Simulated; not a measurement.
# V_Na (site 2) in Na3BrO (Pm-3m), charge +1, part 2 of 2

Wanted: the geometry of V_Na (site 2) at charge +1 in Na3BrO (Pm-3m), and the states that it brings. We take a cell of 60 host atoms with 1 Na taken out.

Plane-wave PAW DFT, PBEsol; relaxation and single points of a defect supercell at fixed charge in a uniform background.

So far: The structure; Relaxing the atoms, PBEsol.

### 3. Single point

Level of this step: plane-wave PAW DFT, PBEsol; single point of a charged defect supercell on the structure relaxed with PBEsol.

The relaxed structure is kept and the sampling changed to a 2×2×2 shifted mesh. This run also reports how far each state near the gap is spread, and the spin density at the nuclei.

The sampling is now a 2×2×2 shifted mesh.

The input, qp1_M2.point/input.yaml:

```yaml
crystal:
  checkpoint: "../qp1_M2.relax.run"
  host: checkpoint
total_charge: 1
basis:
  ecutwfc: 420
  xc_grid: 2
hamiltonian:
  xc: pbesol
kpoints:
  mp_grid: { grid: [2, 2, 2], shift: [0.5, 0.5, 0.5] }
magnetization:
  spin_polarized: true
  initial_magnetization: 2
  spin_locking: { lock_magnetization: hard }
scf:
  occupations: { method: fermi_dirac, width: 0.01 }
  max_iter: 60
output:
  forces: true
  eigenvalues: true
  charged_corrections:
    epsilon: 3.26
    static_epsilon: 9.4
    defect_position: [0.666667, 0.416667, 0.5]
  eigenstates: { localisation: true }
  populations: true
  efg: {}
checkpoint:
  read: "../qp1_M2.relax.run"
  write: "../qp1_M2.point.run"
  compress: false
  write_wavefunctions: false
  write_every: 100000
```

On the command line:

```console
> dft run input.yaml --threads 4 --pin off --max-ram 7536MiB --backend cpu --events-out ev --progress --plain --runs-dir out
```

Numbers of over 12 decimals in the logs are rounded to 6 here.

What it wrote:

```text
[...]
crystal.checkpoint: the structure is that of <dir>, a `relax` run, at its step 4: its result, under pbesol at a charge of 1 e; 59 atoms read, 0 with a starting moment; crystal.structure_sha256 for this input is
[...]
Crystal: 59 atoms, lattice volume = 1124.429 Å³
Basis set: ecut = 420 eV, 22007 PW (Γ), exchange–correlation on 144×180×128 points (8 copies of the dense FFT grid, shifted against one another)
Bands: 295, of which v1, the nominal top of the filled ones, is band 235 counted from 1 (234 counted from 0)
Symmetry: 1 space group operations
[...]
k-points: 4 of 8 (time reversal used)
[...]
Stability of the state it starts from, as read at its close in the collinear treatment: not read negative (Ritz values of 1 − χ₀K, real part plus size of imaginary part, from 0.71 to 0.82, by its mixing steps under no symmetry); [...]
Starting moments: Σ|m| = 2 μB on 59 of 59 sites; this step starts from the density that it was given
[...]
iter 1 solved again at ethr=1.48e-5 eV; its pass at ethr=3.10e-3 eV (dr2=6.97e-2 eV) is discarded
SCF iter   1: F=—  HF=-91276.158406 eV  |F-HF|=—  |Δ(HF+E_count)|=         —  Δρ=3.34e-3 (↑7.10e-5 ↓3.34e-3)  dr2=6.86e-2  dr2_m=2.93e-2  M=2.000 μB ∫|m|=2.188 μB  β_m=0.30  ethr=1.48e-5  ⟨swp⟩=5.5  Hψ=13774  notcnv=0
[...]
spin=Collinear: Kerker preconditioning applied to the charge; magnetization (m = ρ↑ − ρ↓) channel mixes plain (no charge-response kernel on spin).
SCF iter   2: F=—  HF=-91276.159383 eV  |F-HF|=—  |Δ(HF+E_count)|=   9.78e-4  Δρ=2.28e-3 (↑3.04e-4 ↓2.28e-3)  dr2=2.74e-2  dr2_m=1.37e-2  M=2.000 μB ∫|m|=2.185 μB  β_m=0.43  ethr=1.46e-5  ⟨swp⟩=2.0  Hψ=2845  notcnv=0
[...]
SCF iter  28: F=-91276.161075 eV  HF=-91276.161075 eV  |F-HF|=2.21e-8  |Δ(HF+E_count)|=   2.02e-9  Δρ=7.50e-7 (↑4.13e-7 ↓7.50e-7)  dr2=2.74e-8  dr2_m=9.23e-10  M=2.000 μB ∫|m|=2.185 μB  ethr=1.43e-11  ⟨swp⟩=2.2  Hψ=4318  notcnv=0
SCF 1 converged in 28 iterations: F = -91276.161075 eV  dr2 = 2.74e-8
[...]
SCF converged after 28 iterations
[...]
Magnetization: 2.0000 μB (236.0000 up, 234.0000 down)
Absolute magnetization: 2.1880 μB (∫|ρ↑−ρ↓|, with the PAW one-centre terms)
[...]
Per-site moments (μB) at R_I (Å): [(0.000202847, 0.939140), (0.000336865, 0.937621), (-0.00054515, 0.933088), [... 56 left out ...]
Free energy (F): -91276.161075 eV
[...]
Internal energy: -91276.147797 eV  (E = F + TS)
E sigma→0 (E₀):  -91276.154436 eV
Entropy (-TS):   -0.013278 eV (-0.225 meV/atom)
Fermi energy:    3.189474 (↑ 4.548610, ↓ 3.189474) eV
[...]
--- Forces (eV/Å), atoms counted from 1 ---
  atom   1  Na     0.00928355    -0.00005011    -0.00597585
  atom   2  Na    -0.00612141    -0.00012443     0.00104910
  atom   3  Na    -0.00385891     0.00390107    -0.00385507
  [... 1 atom left out ...]
  atom   5  Na    -0.00345988    -0.00561724    -0.00398708
  [... 9 atoms left out ...]
  atom  15  O      0.00298546    -0.00138029    -0.00516339
  [... 2 atoms left out ...]
  atom  18  Na    -0.00046867     0.00601615    -0.00160075
  [... 1 atom left out ...]
  atom  20  Na    -0.00157939    -0.00404076     0.00967164
  [... 8 atoms left out ...]
  atom  29  O     -0.00432087    -0.00143995     0.00722672
  [... 1 atom left out ...]
  atom  31  Na    -0.00081345    -0.00444239     0.00214582
  [... 3 atoms left out ...]
  atom  35  Na     0.00360729     0.00422521    -0.01004828
  [... 10 atoms left out ...]
  atom  46  Na     0.00237626    -0.00328880     0.00378166
  [... 3 atoms left out ...]
  atom  50  Na     0.00390535     0.00556635     0.00370501
  [... 9 atoms left out ...]
  max |Σ_I F_I| component: 8.77e-6 eV/Å
--- PAW observables at the nuclei: V_zz in 10²¹ V/m², potentials from the cell's mean, atoms counted from 1 ---
  [... 4 lines on atoms farther from the defect left out ...]
  atom   3  Na V_zz =    -3.657218   η = 0.0374   by run symmetry: allowed
            electrostatic potential = -976.346390 V   contact ρ = 5876.712407 e/Å³   contact ρ_s (e/Å³): all electrons -0.056815, valence -0.054838
  [... 2 lines on atoms farther from the defect left out ...]
  atom   5  Na V_zz =    -3.593575   η = 0.0379   by run symmetry: allowed
[...]
atom  15  O  V_zz =    +9.840132   η = 0.0165   by run symmetry: allowed
[...]
atom  18  Na V_zz =    -3.665853   η = 0.0368   by run symmetry: allowed
[...]
atom  20  Na V_zz =    -3.579964   η = 0.0397   by run symmetry: allowed
[...]
atom  29  O  V_zz =    +9.840754   η = 0.0165   by run symmetry: allowed
[...]
atom  31  Na V_zz =    -3.666994   η = 0.0369   by run symmetry: allowed
[...]
atom  35  Na V_zz =    -3.578162   η = 0.0397   by run symmetry: allowed
[...]
atom  46  Na V_zz =    -3.656284   η = 0.0374   by run symmetry: allowed
[...]
atom  50  Na V_zz =    -3.595208   η = 0.0378   by run symmetry: allowed
[...]
--- Charged-cell corrections in eV (Makov–Payne, q = +1.000 e, ε = 3.260 of the electrons, 9.400 with the ions) ---
[...]
E_corr1          = +0.589695  (monopole, q²α_M/2εL)
  F Makov-Payne    = n/a  (the rows are of the electrons' constant alone; dft place-levels tells what screens the charge)
[...]
--- Band table (eV; the first three rows and the last of 8) ---
[...]
[... further k-points left out ...]
--- Löwdin populations: 59 sites ---
  site symbol       q [e]    m [muB]
     0     Na      8.3290    -0.0030
     1     Na      8.3282    -0.0030
     2     Na      8.3164    -0.0048
  [... 1 atom left out ...]
     4     Na      8.3170    -0.0049
  [... 9 atoms left out ...]
    14      O      7.0598     0.4407
  [... 2 atoms left out ...]
    17     Na      8.3164    -0.0048
  [... 1 atom left out ...]
    19     Na      8.3171    -0.0048
  [... 8 atoms left out ...]
    28      O      7.0597     0.4407
  [... 1 atom left out ...]
    30     Na      8.3164    -0.0048
  [... 3 atoms left out ...]
    34     Na      8.3171    -0.0048
  [... 10 atoms left out ...]
    45     Na      8.3164    -0.0048
  [... 3 atoms left out ...]
    49     Na      8.3170    -0.0049
  [... 9 atoms left out ...]
  spilling = 0.004106 (of n_electrons = 470.000000)
```

The job ended after 3.7 min (4 threads of Intel Xeon 6975P-C (Granite Rapids), shared host; peak memory 6.2 GiB; 14 min of CPU time).

In the SCF lines HF is the Harris–Foulkes energy and dr2 the Hartree energy of the density residual, in eV; the loop may stop once dr2 is under the threshold and the program's other checks hold. Hψ counts applications of the Hamiltonian.

Under PBEsol at a 2×2×2 shifted mesh the largest force component on this structure is 0.02 eV/Å.

From eigenstates.tsv, first k-point; energies on the run's zero. The participation number counts the atoms that a state is spread over, of 59; bands count from 0.

```tsv
spin	band	energy (eV)	occupation	participation	largest share on	share
down	229	3.112	1.00	13.8	O57	0.12
down	230	3.116	1.00	13.4	O42	0.13
down	231	3.135	1.00	11.8	O27	0.11
down	232	3.142	0.99	12.8	O43	0.12
down	233	3.180	0.72	15.4	O14	0.10
down	234	3.186	0.59	14.5	O42	0.10
down	235	3.255	0.00	4.2	O15	0.34
down	236	6.244	0.00	57.0	Na33	0.02
down	237	6.795	0.00	56.8	Br11	0.02
down	238	7.207	0.00	56.1	Br12	0.02
down	239	7.498	0.00	53.2	Na23	0.03
up	230	2.981	1.00	12.9	O42	0.12
up	231	2.989	1.00	13.1	O28	0.12
up	232	3.002	1.00	11.2	O28	0.12
up	233	3.018	1.00	11.6	O58	0.12
up	234	3.048	1.00	14.2	O28	0.10
up	235	3.065	1.00	14.0	O14	0.10
up	236	6.225	0.00	56.9	Na33	0.02
up	237	6.775	0.00	56.7	Br11	0.02
up	238	7.187	0.00	56.0	Br12	0.02
up	239	7.467	0.00	53.5	Na23	0.03
up	240	7.881	0.00	54.7	Br39	0.03
```

Valence electrons by atom (Löwdin), nearest atoms first, with the excess over far atoms of the same element, which can also hold differences between inequivalent host sites (the log counts sites from 0):

```tsv
atom	distance from the centre (Å)	electrons	excess
O29	2.38	7.060	-0.153
O15	2.38	7.060	-0.153
Na20	3.05	8.317	-0.011
Na35	3.05	8.317	-0.011
Na5	3.05	8.317	-0.011
Na50	3.06	8.317	-0.011
Na46	3.07	8.316	-0.012
Na31	3.07	8.316	-0.012
```

The largest moments in the atoms' spheres: O29 0.36, O15 0.36, O44 0.11, O59 0.11, O27 0.10, O43 0.10 μB.

Contact couplings A = (2/3) μ0 ge μB gN μN ρs / (2S h), for each element's most abundant magnetic isotope:

```tsv
atom	isotope	distance from the centre (Å)	contact spin density (e/Å³)	A (MHz)
Na9	23Na	4.54	-0.246	-21.6
Br41	79Br	5.56	-0.133	-11.1
Br11	79Br	5.56	-0.133	-11.1
Br39	79Br	5.57	-0.133	-11.1
Br12	79Br	5.56	-0.133	-11.1
Br25	79Br	3.27	-0.100	-8.3
Br54	79Br	3.28	-0.100	-8.3
Br26	79Br	3.28	-0.0982	-8.2
Br56	79Br	3.29	-0.0981	-8.2
Br24	79Br	7.17	-0.0870	-7.2
```

### 4. Results

| Item | Value |
| --- | --- |
| charge | +1 |
| total moment | 2.00 μB, locked in the input |
| energy gained in the first finished relaxation of this state as set up | 0.55 eV, from the randomly displaced start |
| largest displacement from the ideal sites | 0.21 Å |
| atoms nearest to the centre | O 2.38, O 2.38, Na 3.05, Na 3.05, Na 3.05, Na 3.06, Na 3.07, Na 3.07, Na 3.07, Na 3.07 Å |
| states at the filling edge | filled in part |
| largest moment in an atom's sphere | 0.36 μB on O29; 1 other comes within a tenth of that |

At charge +1 the cell relaxes by 0.55 eV from its start (a figure that depends in part on that start) in its first finished relaxation; after the last one (PBEsol) atoms stand up to 0.21 Å from the ideal sites. The energy fell by 0.551 eV from the randomly displaced start; against the sites as typed, Na35 ends farthest off, by 0.21 Å, once the mean shift is taken out. Under PBEsol at a 2×2×2 shifted mesh, some levels at the filling edge are filled in part, under a smearing of 0.01 eV. Limits: PBEsol makes the gap too small and tends to spread out bound carriers.

[Logs are printed without paths, hosts, clocks, repeated set-up lines and the standing remarks that a program may print on its own settings, such as how far it seeks lower states.]

[Hosts, paths, dates, database ids (printed as entryN), source tags and the programs' standing remarks are cut or masked in the printed files.]

[A defect's name tells the site on which it was built; relaxed atoms can leave that site.]

[For some hosts the program warned that the k-mesh of the response run may be too coarse for force constants and the static dielectric constant; such warnings are not shown here.]
